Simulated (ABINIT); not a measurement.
# Pt (Fm-3m): phonons and their coupling to the electrons, part 3 of 5

Aim: phonons of metallic Pt (Fm-3m) and how strongly they couple to the electrons.

ABINIT 10.8.3; DFT LDA, scalar-relativistic, plane waves, PseudoDojo norm-conserving pseudopotentials.

So far. Step 3 (Relaxing the cell and atoms): The volume changes by -2.2 % in this run and stands -2.2 % from the first cell. Step 4 (Ground state): The cell stands at -0.80 GPa: the relaxation ran with a smoothed and higher cutoff, and the difference is a stress of the finite basis. The relaxed cell has a = 3.893 Å (conventional setting).

**7. Dispersion**

anaddb transforms the dynamical matrices to force constants and back along the path; points of the mesh come back as solved, but for the sum rule and, in polar crystals, the LO-TO term at Γ; the rest is interpolation.

The input, anaddb.abi:

```
ddb_filepath "all_DDB"
output_file "anaddb.abo"
outdata_prefix "anaddb"
ifcflag 1
ngqpt 4 4 4
nqshft 1
q1shft 0.0 0.0 0.0
asr 1
chneut 0
dipdip 0
dipquad 0
quadquad 0
enunit 0
eivec 0
nph1l 62
qph1l 
    0.0 0.0 0.0 1.0
    0.05 0.0 0.05 1.0
    0.1 0.0 0.1 1.0
    0.15 0.0 0.15 1.0
    0.2 0.0 0.2 1.0
    0.25 0.0 0.25 1.0
    0.3 0.0 0.3 1.0
    0.35 0.0 0.35 1.0
    0.4 0.0 0.4 1.0
    0.45 0.0 0.45 1.0
    0.5 0.0 0.5 1.0
    0.5125 0.025 0.5125 1.0
    0.525 0.05 0.525 1.0
    0.5375 0.075 0.5375 1.0
    0.55 0.1 0.55 1.0
    0.5625 0.125 0.5625 1.0
    0.575 0.15 0.575 1.0
    0.5875 0.175 0.5875 1.0
    0.6 0.2 0.6 1.0
    0.6125 0.225 0.6125 1.0
    0.625 0.25 0.625 1.0
    0.375 0.375 0.75 1.0
    0.3375 0.3375 0.675 1.0
    0.3 0.3 0.6 1.0
    0.2625 0.2625 0.525 1.0
    0.225 0.225 0.45 1.0
    0.1875 0.1875 0.375 1.0
    0.15 0.15 0.3 1.0
    0.1125 0.1125 0.225 1.0
    0.075 0.075 0.15 1.0
    0.0375 0.0375 0.075 1.0
    0.0 0.0 0.0 1.0
    0.05 0.05 0.05 1.0
    0.1 0.1 0.1 1.0
    0.15 0.15 0.15 1.0
    0.2 0.2 0.2 1.0
    0.25 0.25 0.25 1.0
    0.3 0.3 0.3 1.0
    0.35 0.35 0.35 1.0
    0.4 0.4 0.4 1.0
    0.45 0.45 0.45 1.0
    0.5 0.5 0.5 1.0
    0.5 0.475 0.525 1.0
    0.5 0.45 0.55 1.0
    0.5 0.425 0.575 1.0
    0.5 0.4 0.6 1.0
    0.5 0.375 0.625 1.0
    0.5 0.35 0.65 1.0
    0.5 0.325 0.675 1.0
    0.5 0.3 0.7 1.0
    0.5 0.275 0.725 1.0
    0.5 0.25 0.75 1.0
    0.5 0.225 0.725 1.0
    0.5 0.2 0.7 1.0
    0.5 0.175 0.675 1.0
    0.5 0.15 0.65 1.0
    0.5 0.125 0.625 1.0
    0.5 0.1 0.6 1.0
    0.5 0.075 0.575 1.0
    0.5 0.05 0.55 1.0
    0.5 0.025 0.525 1.0
    0.5 0.0 0.5 1.0
```

The input, mrgddb.in:

```
all_DDB
merged
8
dfpt_gammao_DDB
dfpt_qo_DS1_DDB
dfpt_qo_DS2_DDB
dfpt_qo_DS3_DDB
dfpt_qo_DS4_DDB
dfpt_qo_DS5_DDB
dfpt_qo_DS6_DDB
dfpt_qo_DS7_DDB
```

Run with:

```console
$ mrgddb < mrgddb.in > mrgddb.log
$ OMP_NUM_THREADS=1 anaddb anaddb.abi > anaddb.log
```

Numbers of over 12 decimals in the logs are rounded to 6 here.

anaddb.abo, the main output file:

```text
[banners, grids, parts of the stress and lines that vanish by symmetry left out]
-outvars_anaddb: echo values of input variables ----------------------

 Flags :
[...]
Phonon wavevector (reduced coordinates) :  0.00000  0.00000  0.00000
 Phonon energies in Hartree :
[...]
Phonon frequencies in cm-1    :
-  0.000000E+00  0.000000E+00  0.000000E+00
[...]
Phonon wavevector (reduced coordinates) :  0.05000  0.00000  0.05000
 Phonon energies in Hartree :
[...]
Phonon frequencies in cm-1    :
-  1.419185E+01  1.419185E+01  3.250941E+01
[...]
Phonon wavevector (reduced coordinates) :  0.10000  0.00000  0.10000
 Phonon energies in Hartree :
[...]
Phonon frequencies in cm-1    :
-  2.938312E+01  2.938312E+01  6.398665E+01
[...]
Phonon wavevector (reduced coordinates) :  0.15000  0.00000  0.15000
 Phonon energies in Hartree :
[...]
Phonon frequencies in cm-1    :
-  4.607896E+01  4.607896E+01  9.351301E+01
[...]
Phonon wavevector (reduced coordinates) :  0.20000  0.00000  0.20000
 Phonon energies in Hartree :
[...]
Phonon frequencies in cm-1    :
-  6.400069E+01  6.400069E+01  1.203118E+02
  Phonon wavevector (reduced coordinates) :  0.25000  0.00000  0.25000
 Phonon energies in Hartree :
[...]
Phonon frequencies in cm-1    :
-  8.211484E+01  8.211484E+01  1.437069E+02
  Phonon wavevector (reduced coordinates) :  0.30000  0.00000  0.30000
 Phonon energies in Hartree :
[...]
Phonon frequencies in cm-1    :
-  9.895744E+01  9.895744E+01  1.631108E+02
  Phonon wavevector (reduced coordinates) :  0.35000  0.00000  0.35000
 Phonon energies in Hartree :
[...]
Phonon frequencies in cm-1    :
-  1.131018E+02  1.131018E+02  1.781083E+02
  Phonon wavevector (reduced coordinates) :  0.40000  0.00000  0.40000
 Phonon energies in Hartree :
[...]
Phonon frequencies in cm-1    :
-  1.235484E+02  1.235484E+02  1.885703E+02
  Phonon wavevector (reduced coordinates) :  0.45000  0.00000  0.45000
 Phonon energies in Hartree :
[...]
Phonon frequencies in cm-1    :
-  1.298500E+02  1.298500E+02  1.946576E+02
  Phonon wavevector (reduced coordinates) :  0.50000  0.00000  0.50000
 Phonon energies in Hartree :
[...]
Phonon frequencies in cm-1    :
-  1.319420E+02  1.319420E+02  1.966430E+02
  Phonon wavevector (reduced coordinates) :  0.51250  0.02500  0.51250
 Phonon energies in Hartree :
[...]
Phonon frequencies in cm-1    :
-  1.318007E+02  1.320462E+02  1.963927E+02
  Phonon wavevector (reduced coordinates) :  0.52500  0.05000  0.52500
 Phonon energies in Hartree :
[...]
Phonon frequencies in cm-1    :
-  1.313767E+02  1.323703E+02  1.956445E+02
  Phonon wavevector (reduced coordinates) :  0.53750  0.07500  0.53750
 Phonon energies in Hartree :
[...]
Phonon frequencies in cm-1    :
-  1.306702E+02  1.329472E+02  1.944060E+02
[...]
Phonon wavevector (reduced coordinates) :  0.50000  0.17500  0.67500
 Phonon energies in Hartree :
[...]
Phonon frequencies in cm-1    :
-  1.190474E+02  1.458396E+02  1.753445E+02
  Phonon wavevector (reduced coordinates) :  0.50000  0.15000  0.65000
 Phonon energies in Hartree :
[...]
Phonon frequencies in cm-1    :
-  1.214721E+02  1.422127E+02  1.803707E+02
  Phonon wavevector (reduced coordinates) :  0.50000  0.12500  0.62500
 Phonon energies in Hartree :
[...]
Phonon frequencies in cm-1    :
-  1.240745E+02  1.391149E+02  1.849703E+02
  Phonon wavevector (reduced coordinates) :  0.50000  0.10000  0.60000
 Phonon energies in Hartree :
[...]
Phonon frequencies in cm-1    :
-  1.265926E+02  1.365587E+02  1.889759E+02
  Phonon wavevector (reduced coordinates) :  0.50000  0.07500  0.57500
 Phonon energies in Hartree :
[...]
Phonon frequencies in cm-1    :
-  1.287958E+02  1.345530E+02  1.922442E+02
  Phonon wavevector (reduced coordinates) :  0.50000  0.05000  0.55000
 Phonon energies in Hartree :
[...]
Phonon frequencies in cm-1    :
-  1.305004E+02  1.331077E+02  1.946607E+02
  Phonon wavevector (reduced coordinates) :  0.50000  0.02500  0.52500
 Phonon energies in Hartree :
[...]
Phonon frequencies in cm-1    :
-  1.315751E+02  1.322343E+02  1.961434E+02
  Phonon wavevector (reduced coordinates) :  0.50000  0.00000  0.50000
 Phonon energies in Hartree :
[...]
Phonon frequencies in cm-1    :
-  1.319420E+02  1.319420E+02  1.966430E+02
-
```

It took 0.53 s on 1 thread of Arm Neoverse V2, shared host.

Numbers from this step:

```
lowest frequency on the path : 0 cm⁻¹
```

Anaddb. The phonon branches at the labelled points (cm⁻¹):

| point | branch 1 | branch 2 | branch 3 |
| --- | --- | --- | --- |
| Γ | 0 | 0 | 0 |
| halfway | 82 | 82 | 144 |
| X | 132 | 132 | 197 |
| halfway | 128 | 135 | 190 |
| U | 118 | 148 | 174 |
| jump to K | 118 | 148 | 174 |
| halfway | 57 | 87 | 156 |
| Γ | 0 | 0 | 0 |
| halfway | 57 | 57 | 140 |
| L | 95 | 95 | 202 |
| halfway | 103 | 126 | 184 |
| W | 115 | 160 | 160 |
| halfway | 124 | 139 | 185 |
| X | 132 | 132 | 197 |

The phonon branches as a text plot (rows in cm⁻¹):

```
    198 |           ***                         *****          **
    190 |         **   *                       *     *        *
    181 |        *      **                    *       **     *
    173 |                 * ****                        *   *
    164 |       *                            *           * *
    156 |                  *    *                        ***
    148 |      *         **                             *   *
    139 |              **   *               *          *     **
    131 |           ****         *                            ***
    122 |    **   **    **   **                       *     **
    114 |        *        *                *         *   ***
    105 |                  *   *  **                * ***
     97 |   *   *           *                   ******
     89 |                    ** *         *    *
     80 |      *                              *
     72 |                      *    *        *
     63 |  * **                  *       *
     55 |                       *           *
     46 |   *                    ***       *
     38 |                            *
     30 | **                      ***   * *
     21 |                           *    *
     13 | *                          *  *
      4 |*                            **
         Γ           X  U|K            Γ         L        W     X
```

All branches are real along the path.

**8. Sums over the zone**

Sums over the zone need many more wavevectors than were solved, so the interpolation is sampled on a dense mesh.

The input, anaddb.abi:

```
ddb_filepath "all_DDB"
output_file "anaddb.abo"
outdata_prefix "anaddb"
ifcflag 1
ngqpt 4 4 4
nqshft 1
q1shft 0.0 0.0 0.0
asr 1
chneut 0
dipdip 0
dipquad 0
quadquad 0
prtdos 2
ng2qpt 20 20 20
dosdeltae 4.5563e-06
ntemper 11
temperinc 100.0
tempermin 0.0
```

Run with:

```console
$ OMP_NUM_THREADS=1 anaddb anaddb.abi > anaddb.log
```

anaddb.abo, the main output file:

```text
[banners, grids, parts of the stress and lines that vanish by symmetry left out]
-outvars_anaddb: echo values of input variables ----------------------

 Flags :
     ifcflag         1
 Miscellaneous information :
         asr         1
      chneut         0
 Interatomic Force Constants Inputs :
      dipdip         0
     dipquad         0
    quadquad         0
      ifcana         0
      ifcout         0
 Description of grid 1 :
        brav         1
       ngqpt         4         4         4
      nqshft         1
      q1shft
                     0.00000000E+00  0.00000000E+00  0.00000000E+00
 Phonon DOS information :
   dosdeltae  4.55630000E-06
    dossmear  4.55633525E-06
 Description of grid 2 (Fourier interp. or BZ sampling):
      ng2qpt        20        20        20
      ngrids         4
      q2shft         0.00000000E+00  0.00000000E+00  0.00000000E+00

================================================================================

 read the DDB information and perform some checks

  ==== Info on the Cryst% object ====
 Real(R)+Recip(G) space primitive vectors, cartesian coordinates (Bohr,Bohr^-1):
 R(1)=  0.0000000  3.6784256  3.6784256  G(1)= -0.1359277  0.1359277  0.1359277
 R(2)=  3.6784256  0.0000000  3.6784256  G(2)=  0.1359277 -0.1359277  0.1359277
 R(3)=  3.6784256  3.6784256  0.0000000  G(3)=  0.1359277  0.1359277 -0.1359277
 Unit cell volume ucvol=  9.9544189E+01 bohr^3
 Angles (23,13,12)=  6.00000000E+01  6.00000000E+01  6.00000000E+01 degrees
 Time-reversal symmetry is present
 Reduced atomic positions [iatom, xred, symbol]:
    1)    0.0000000  0.0000000  0.0000000  Pt

 DDB file with 8 blocks has been read.

================================================================================

 Calculation of the interatomic forces

       Homogeneous q point set in the B.Z.
 Grid q points  :       64
  1)   0.00000000E+00  0.00000000E+00  0.00000000E+00
  2)   2.50000000E-01  0.00000000E+00  0.00000000E+00
  3)   5.00000000E-01  0.00000000E+00  0.00000000E+00
  4)  -2.50000000E-01  0.00000000E+00  0.00000000E+00
  5)   0.00000000E+00  2.50000000E-01  0.00000000E+00
  6)   2.50000000E-01  2.50000000E-01  0.00000000E+00
  7)   5.00000000E-01  2.50000000E-01  0.00000000E+00
  8)  -2.50000000E-01  2.50000000E-01  0.00000000E+00
  9)   0.00000000E+00  5.00000000E-01  0.00000000E+00
 10)   2.50000000E-01  5.00000000E-01  0.00000000E+00
 11)   5.00000000E-01  5.00000000E-01  0.00000000E+00
 12)  -2.50000000E-01  5.00000000E-01  0.00000000E+00
 13)   0.00000000E+00 -2.50000000E-01  0.00000000E+00
 14)   2.50000000E-01 -2.50000000E-01  0.00000000E+00
[...]
58)   2.50000000E-01  5.00000000E-01 -2.50000000E-01
 59)   5.00000000E-01  5.00000000E-01 -2.50000000E-01
 60)  -2.50000000E-01  5.00000000E-01 -2.50000000E-01
 61)   0.00000000E+00 -2.50000000E-01 -2.50000000E-01
 62)   2.50000000E-01 -2.50000000E-01 -2.50000000E-01
 63)   5.00000000E-01 -2.50000000E-01 -2.50000000E-01
 64)  -2.50000000E-01 -2.50000000E-01 -2.50000000E-01

 The interatomic forces have been obtained

================================================================================

 Calculation of phonon density of states

 Average speed of sound partial sums:     0.1046549050E-02 (at units)
-                                   =           2.2895 [km/s]

 Debye frequency from partial sums:     0.8801795632E-03 (Ha)
-                                 =     0.5791303319E+01 (THz)
-Debye temperature from partial sums:     0.2779387234E+03 (K)

 Average speed of sound:     0.8540640186E-03 (at units)
-                      =           1.8684 [km/s]

 Debye frequency from DOS:     0.7182938006E-03 (Ha)
-                        =     0.4726146170E+01 (THz)
-Debye temperature from DOS:     0.2268192427E+03 (K)

-
```

Elapsed: 0.66 s, on 1 thread.

Numbers from this step:

```
share of modes beyond 3i cm⁻¹ on the dense interpolated mesh : 0
zero-point energy per atom                                   : 23.17 meV
heat capacity at 300 K                                       : 24.14 J/(mol atoms K)
vibrational entropy at 300 K                                 : 39.90 J/(mol atoms K)
```

Tetrahedra. Phonon density of states against wavenumber; read off at these points:

| wavenumber (cm⁻¹) | phonon density of states (1/cm⁻¹/cell) |
| --- | --- |
| 0.0 | 0 |
| 10.0 | 1.9e-4 |
| 20.0 | 0.00115 |
| 30.0 | 0.0025 |
| 40.0 | 0.0041 |
| 50.0 | 0.00595 |
| 60.0 | 0.00819 |
| 70.0 | 0.0111 |
| 80.0 | 0.0152 |
| 90.0 | 0.0221 |
| 97.0 | 0.0349 |
| 100.0 | 0.0345 |
| 110.0 | 0.0331 |
| 120.0 | 0.0252 |
| 130.0 | 0.0199 |
| 140.0 | 0.0166 |
| 150.0 | 0.0127 |
| 160.0 | 0.00539 |
| 170.0 | 0.0217 |
| 180.0 | 0.0385 |
| 190.0 | 0.0155 |
| 200.0 | 0.00282 |
| 210.0 | 0 |

Harmonic thermodynamic functions per atom, summed over the density of states scaled to three modes an atom; melting is ignored. Thermodynamic functions:

| T (K) | F_vib (meV/atom) | S (J/mol-atom/K) | C_V (J/mol-atom/K) |
| --- | --- | --- | --- |
| 0 | 23.17 | 0 | 0 |
| 50 | 22.38 | 5.079 | 10.24 |
| 100 | 17.03 | 15.41 | 18.99 |
| 200 | -7.29 | 30.28 | 23.19 |
| 300 | -43.95 | 39.9 | 24.14 |
| 400 | -89.1 | 46.9 | 24.49 |
| 500 | -140.7 | 52.38 | 24.65 |
| 600 | -197.3 | 56.88 | 24.74 |
| 700 | -258.3 | 60.7 | 24.79 |
| 800 | -323 | 64.01 | 24.83 |
| 900 | -390.9 | 66.94 | 24.85 |
| 1000 | -461.6 | 69.56 | 24.87 |

At 300 K the heat capacity has reached 97 % of the Dulong-Petit value.

**9. Levels on a dense mesh**

The coupling is a sum over pairs of states at the Fermi level and needs a much denser mesh than the density does.

The input, nscf.abi:

```
# bands on a dense mesh
iscf -2
getden_filepath "gso_DEN"
tolwfr 1.0d-16
nbdbuf 2
prtwf 1

# basis, mesh and filling
ecut 38.0
ngkpt 24 24 24
nshiftk 1
shiftk 0.0 0.0 0.0
istwfk *1
occopt 7
tsmear 0.01
nband 15
nstep 100
diemac 1000000.0
prtebands 0
prtgsr 0

# cell and atoms
acell 3*1.0 Angstrom
rprim 
    0.0 1.946538978 1.946538978
    1.946538978 0.0 1.946538978
    1.946538978 1.946538978 0.0
ntypat 1
znucl 78
natom 1
typat 1
xred 
    0.0 0.0 0.0
pp_dirpath "./pseudo"
pseudos "Pt.upf"
```

Run with:

```console
$ OMP_NUM_THREADS=1 mpirun -n 8 abinit nscf.abi > nscf.log
```

nscf.abo, the main output file:

```text
[banners, grids, parts of the stress and lines that vanish by symmetry left out]
- input  file    -> nscf.abi
- output file    -> nscf.abo
- root for input  files -> nscfi
[...]
Symmetries : space group Fm -3 m (#225); Bravais cF (face-center cubic)
[...]
mpw =        1139          nfft =       27000          nkpt =         413
[...]
== DATASET  1 ==================================================================
[...]
cutoff_energies: {ecut:  38.0, pawecutdg:  -1.0, }
[...]
-outvars: echo values of variables after computation
            acell      1.8897261259E+00  1.8897261259E+00  1.8897261259E+00 Bohr
================================================================================
```

The job ended after 19 s (8 MPI ranks).

(Continued in part 4 of 5.)

[Host names and launcher messages were left out of these logs when they were recorded.]

[Logs are printed without paths, hosts, clocks, repeated set-up lines and the standing remarks that a program may print on its own settings, such as how far it seeks lower states.]

[Hosts, paths, dates, database ids (printed as entryN), source tags and the programs' standing remarks are cut or masked in the printed files.]
